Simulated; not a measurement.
**V_O in ZrO2 (P2_1/c), charge +1**

Aim: the structure, spin and electronic states of V_O in ZrO2 (P2_1/c) with charge +1. The model is a cell of 384 host atoms with 1 O taken out.

Program: an electronic-structure code. Level of theory: plane-wave PAW DFT, PBEsol; relaxation and single points of a defect supercell at fixed charge in a uniform background. Results are calculated unless marked as measured.

Most raw output is cut from this account.

## (1) Starting point

The cell holds 383 atoms: 128 Zr and 255 O. Its edges and angles: a = 19.033 Å, b = 17.022 Å, c = 19.033 Å, α = 110.9°, β = 113.6°, γ = 108.3°. It derives from ZrO2 (space group P2_1/c). Nearest the centre at fractional (0.501, 0.478, 0.558): Zr250 at 2.05 Å, Zr4 at 2.06 Å, Zr348 at 2.15 Å, O360 at 2.54 Å, O143 at 2.58 Å, O72 at 2.80 Å, O356 at 2.80 Å, O281 at 2.83 Å. The cell carries charge +1.

Screening for the image-charge correction: ε∞ = principal values (5.00, 5.46, 5.47), ε0 = principal values (16.87, 21.49, 23.56), computed on the host (DFPT, PBEsol).

The cell's shortest repeat is 17.0 Å.

The run is spin-polarised, with the moment locked to 1 μB.

## (2) Geometry, PBEsol

Each atom starts 0.04 Å or so off its site in a random direction. Forces are taken at the zone centre alone. The cell holds 1 electron fewer than the neutral one, with a uniform background that keeps it neutral on the whole. The electron count is odd, so at least one spin is unpaired; this run locks the moment at 1 μB.

qp1_M1.relax/input.yaml

```yaml
crystal:
  lattice:
    - [-6.00460794, 5.21122792, 5.2300441]
    - [4.25120869, -5.21122792, 5.2158191]
    - [6.00460794, 5.21122792, -5.2300441]
  atoms:
    - { symbol: Zr, position: [0.373627, 0.256687, 0.839788] }
    - { symbol: Zr, position: [0.373627, 0.756687, 0.339788] }
    - { symbol: Zr, position: [0.873627, 0.256687, 0.339788] }
    - { symbol: Zr, position: [0.873627, 0.756687, 0.839788] }
    - { symbol: Zr, position: [0.416899, 0.006687, 0.13306] }
    - { symbol: Zr, position: [0.416899, 0.506687, 0.63306] }
    - { symbol: Zr, position: [0.916899, 0.006687, 0.63306] }
    - { symbol: Zr, position: [0.916899, 0.506687, 0.13306] }
[... 36 atom lines left out ...]
    - { symbol: O, position: [0.497564, 0.044337, 0.383249] }
    - { symbol: O, position: [0.497564, 0.544337, 0.883249] }
    - { symbol: O, position: [0.997564, 0.044337, 0.883249] }
    - { symbol: O, position: [0.997564, 0.544337, 0.383249] }
  supercell: [2, 2, 2]
  defects: [{ vacancy: 257 }]
total_charge: 1
basis:
  ecutwfc: 420
  xc_grid: 2
hamiltonian:
  xc: pbesol
  pseudopotentials: { kind: paw, paw: { folder: soft_1 }, xc_functional: pbe }
kpoints:
  mp_grid: { grid: [1, 1, 1] }
magnetization:
  spin_polarized: true
  initial_magnetization: 1
  spin_locking: { lock_magnetization: hard }
scf:
  occupations: { method: fixed }
  max_iter: 80
output:
  forces: true
  charged_corrections:
    epsilon: [[5.4, 0.0, 0.17], [0.0, 5.46, 0.0], [0.17, 0.0, 5.07]]
    static_epsilon: [[23.33, 0.0, 1.23], [0.0, 21.49, 0.0], [1.23, 0.0, 17.1]]
    defect_position: [0.501218, 0.477831, 0.558376]
relax:
  f_tol: 0.02
  max_steps: 60
  random_displacement: { amplitude: 0.04, seed: 146 }
checkpoint:
  write: "../qp1_M1.relax.run"
  compress: false
  write_wavefunctions: true
  write_every: 100000
```

Started as:

```bash
dft run input.yaml --threads 32 --pin off --max-ram 84787MiB --backend cuda --events-out ev --progress --plain --runs-dir out --max-vram 78GiB
```

Elapsed: 33 s, on 1 × NVIDIA GB200 with 32 threads of Arm Neoverse V2, shared host; peak memory 11 GiB; 1.8 min of CPU time.

Relaxation path:

```csv
step,energy less that of the first step (eV),largest force component (eV/Å)
1,0.0000,2.5488
2,-4.4490,1.5150
3,-5.5751,0.0753
4,-5.5871,0.0356
5,-5.5877,0.0139
```

The atoms that moved most (Å, from the sites as typed, ahead of the random displacement):

| atom | dx | dy | dz | length |
| --- | --- | --- | --- | --- |
| O360 | -0.172 | 0.003 | -0.051 | 0.180 |
| O72 | -0.051 | -0.094 | 0.113 | 0.155 |
| O44 | 0.037 | 0.104 | -0.029 | 0.114 |
| O281 | -0.019 | -0.082 | 0.072 | 0.111 |
| Zr4 | -0.099 | -0.044 | -0.016 | 0.110 |
| Zr250 | 0.062 | 0.082 | -0.036 | 0.109 |
| Zr348 | 0.013 | -0.050 | 0.067 | 0.085 |
| O143 | 0.010 | 0.033 | -0.068 | 0.076 |

The largest force component ends at 0.0139 eV/Å, within the tolerance of 0.02 eV/Å. The energy fell by 5.59 eV, counted from the randomly displaced start.

Neighbours of the ideal centre at the end:

```csv
atom,distance (Å)
Zr250,2.158
Zr4,2.169
Zr348,2.230
O360,2.365
O143,2.508
O72,2.655
O281,2.734
O44,2.739
O356,2.742
```

## (3) Single point

qp1_M1.gamma/input.yaml

```yaml
crystal:
  checkpoint: "../qp1_M1.relax.run"
  host: checkpoint
total_charge: 1
basis:
  ecutwfc: 420
  xc_grid: 2
hamiltonian:
  xc: pbesol
  pseudopotentials: { kind: paw, paw: { folder: soft_1 }, xc_functional: pbe }
kpoints:
  mp_grid: { grid: [1, 1, 1] }
magnetization:
  spin_polarized: true
  initial_magnetization: 1
  spin_locking: { lock_magnetization: hard }
scf:
  occupations: { method: fixed }
  max_iter: 80
output:
  forces: true
  charged_corrections:
    epsilon: [[5.4, 0.0, 0.17], [0.0, 5.46, 0.0], [0.17, 0.0, 5.07]]
    static_epsilon: [[23.33, 0.0, 1.23], [0.0, 21.49, 0.0], [1.23, 0.0, 17.1]]
    defect_position: [0.501218, 0.477831, 0.558376]
  eigenvalues: true
checkpoint:
  read: "../qp1_M1.relax.run"
  write: "../qp1_M1.gamma.run"
  compress: false
  write_wavefunctions: false
  write_every: 100000
```

It took 6 s on 1 × NVIDIA GB200 with 32 threads; peak memory 5.3 GiB.

The largest moments in the atoms' spheres: Zr4 0.07, Zr348 0.06, Zr250 0.04, O360 0.01, O72 0.01, O269 0.01 μB.

## (4) Single point on the relaxed structure

The energy is taken again at one point at (¼, ¼, ¼), on the same structure. This run also reports how far each state near the gap is spread, and the spin density at the nuclei.

The sampling is now one point at (¼, ¼, ¼).

qp1_M1.quarter/input.yaml, as its differences from qp1_M1.gamma/input.yaml of step 3:

```diff
@@ -11,3 +11,3 @@
 kpoints:
-  mp_grid: { grid: [1, 1, 1] }
+  mp_grid: { grid: [1, 1, 1], shift: [0.25, 0.25, 0.25] }
 magnetization:
@@ -26,5 +26,7 @@
   eigenvalues: true
+  eigenstates: { localisation: true }
+  efg: {}
 checkpoint:
   read: "../qp1_M1.relax.run"
-  write: "../qp1_M1.gamma.run"
+  write: "../qp1_M1.quarter.run"
   compress: false
```

It took 40 s on 1 × NVIDIA GB200 with 32 threads; peak memory 7.4 GiB; 13 min of CPU time.

Under PBEsol at one point at (¼, ¼, ¼) the largest force component on this structure is 0.01 eV/Å.

States next to the filling edge at the first k-point, on the run's own zero (eigenstates.tsv). The participation number counts the atoms that a state is spread over, of 383; bands count from 0.

```
spin  band  energy (eV)  occupation  participation  largest share on  share
down  1526       10.306        1.00           93.4              O117   0.03
down  1527       10.308        1.00          112.0              O162   0.02
down  1528       10.318        1.00           73.8               O66   0.03
down  1529       10.329        1.00          107.6              O188   0.02
down  1530       10.338        1.00          107.6              O216   0.02
down  1531       10.346        1.00          105.5              O305   0.02
down  1532       13.847        0.00            9.9               Zr4   0.20
down  1533       14.128        0.00          196.9             Zr250   0.02
down  1534       14.137        0.00          218.7             Zr206   0.01
down  1535       14.168        0.00          239.6             Zr147   0.01
down  1536       14.180        0.00          251.2              Zr11   0.01
  up  1527       10.308        1.00          110.8              O162   0.02
  up  1528       10.318        1.00           73.6               O66   0.03
  up  1529       10.328        1.00          107.6              O188   0.02
  up  1530       10.337        1.00          107.6              O216   0.02
  up  1531       10.346        1.00          105.0              O305   0.02
  up  1532       12.860        1.00            8.6               Zr4   0.22
  up  1533       14.121        0.00          180.2             Zr250   0.03
  up  1534       14.133        0.00          218.5             Zr206   0.01
  up  1535       14.162        0.00          211.1             Zr250   0.02
  up  1536       14.175        0.00          251.2             Zr103   0.01
  up  1537       14.228        0.00          111.9               Zr4   0.05
```

Under PBEsol at one point at (¼, ¼, ¼), the highest filled state is spin up, spread over 9 of 383 atoms, and the lowest empty one, 0.99 eV above it, is spin down, spread over 10 of 383 atoms.

The largest moments in the atoms' spheres: Zr4 0.07, Zr348 0.06, Zr250 0.04, O360 0.01, O72 0.01, O269 0.01 μB.

Isotropic hyperfine couplings from the contact spin densities (Fermi contact term with core polarisation, no dipolar part), the largest:

```
 atom  isotope  distance from the centre (Å)  contact spin density (e/Å³)  A (MHz)
  Zr4     91Zr                          2.17                         1.23    -76.3
Zr250     91Zr                          2.16                         1.01    -62.4
Zr348     91Zr                          2.23                        0.520    -32.2
 O269      17O                          4.25                        0.155    -14.0
Zr341     91Zr                          4.25                        0.128     -7.9
Zr103     91Zr                          4.54                       0.0929     -5.7
  O72      17O                          2.65                       0.0631     -5.7
 O364      17O                          4.20                       0.0608     -5.5
 O356      17O                          2.74                       0.0520     -4.7
 O360      17O                          2.36                       0.0437     -3.9
```

From the caveats of place-levels on the PBEsol run of this state at one point at (¼, ¼, ¼), each cut to its opening words:

- charge +1 (1 μB): how wide its charge is, is not read beside other atoms or cores, and a band state would take no correction
- charge +1 (1 μB): flagged: stability check not made

## (5) What came out

```yaml
charge: +1
total_moment: 1.00 μB, locked in the input
energy_gained_in_the_first_finished_relaxation_of_this_state_as_set_up: 5.59 eV, from the randomly displaced start
largest_displacement_from_the_ideal_sites: 0.18 Å
atoms_nearest_to_the_centre: Zr 2.16, Zr 2.17, Zr 2.23, O 2.36, O 2.51, O 2.65 Å
correction_by_place_levels_image_charge_and_alignment_pbesol: 0.04 eV
largest_moment_in_an_atom_s_sphere: 0.07 μB on Zr4, 2.2 Å from the centre
highest_filled_state_at_the_first_k_point: spin up, spread over 9 of 383 atoms
lowest_empty_state_at_the_first_k_point: 0.99 eV above it, spin down, spread over 10 of 383 atoms
largest_moment_in_an_atom_s_sphere: 0.07 μB on Zr4, 2.2 Å from the centre
largest_contact_hyperfine_coupling: -76 MHz (91Zr, Zr4)
```

What this shows: At charge +1 the cell relaxes by 5.59 eV from its start (a figure that depends in part on that start) in its first finished relaxation; after the last one (PBEsol) atoms stand up to 0.18 Å from the ideal sites; at the first k-point the highest filled state is spread over 9 of 383 atoms and the lowest empty one lies 0.99 eV above it. place-levels (PBEsol) holds charge +1 at 1 μB, and puts (+1/0) at 3.03 eV above the valence top, with a gap of 3.60 eV. The energy fell by 5.588 eV from the randomly displaced start; against the sites as typed, O360 ends farthest off, by 0.18 Å. Limits: one k-point off the zone centre stands for the whole zone; PBEsol makes the gap too small and tends to spread out bound carriers.

[Logs are printed without paths, hosts, clocks, repeated set-up lines and the standing remarks that a program may print on its own settings, such as how far it seeks lower states.]

[Hosts, paths, dates, database ids (printed as entryN), source tags and the programs' standing remarks are cut or masked in the printed files.]

[A defect's name tells the site on which it was built; relaxed atoms can leave that site.]

[For some hosts the program warned that the k-mesh of the response run may be too coarse for force constants and the static dielectric constant; such warnings are not shown here.]
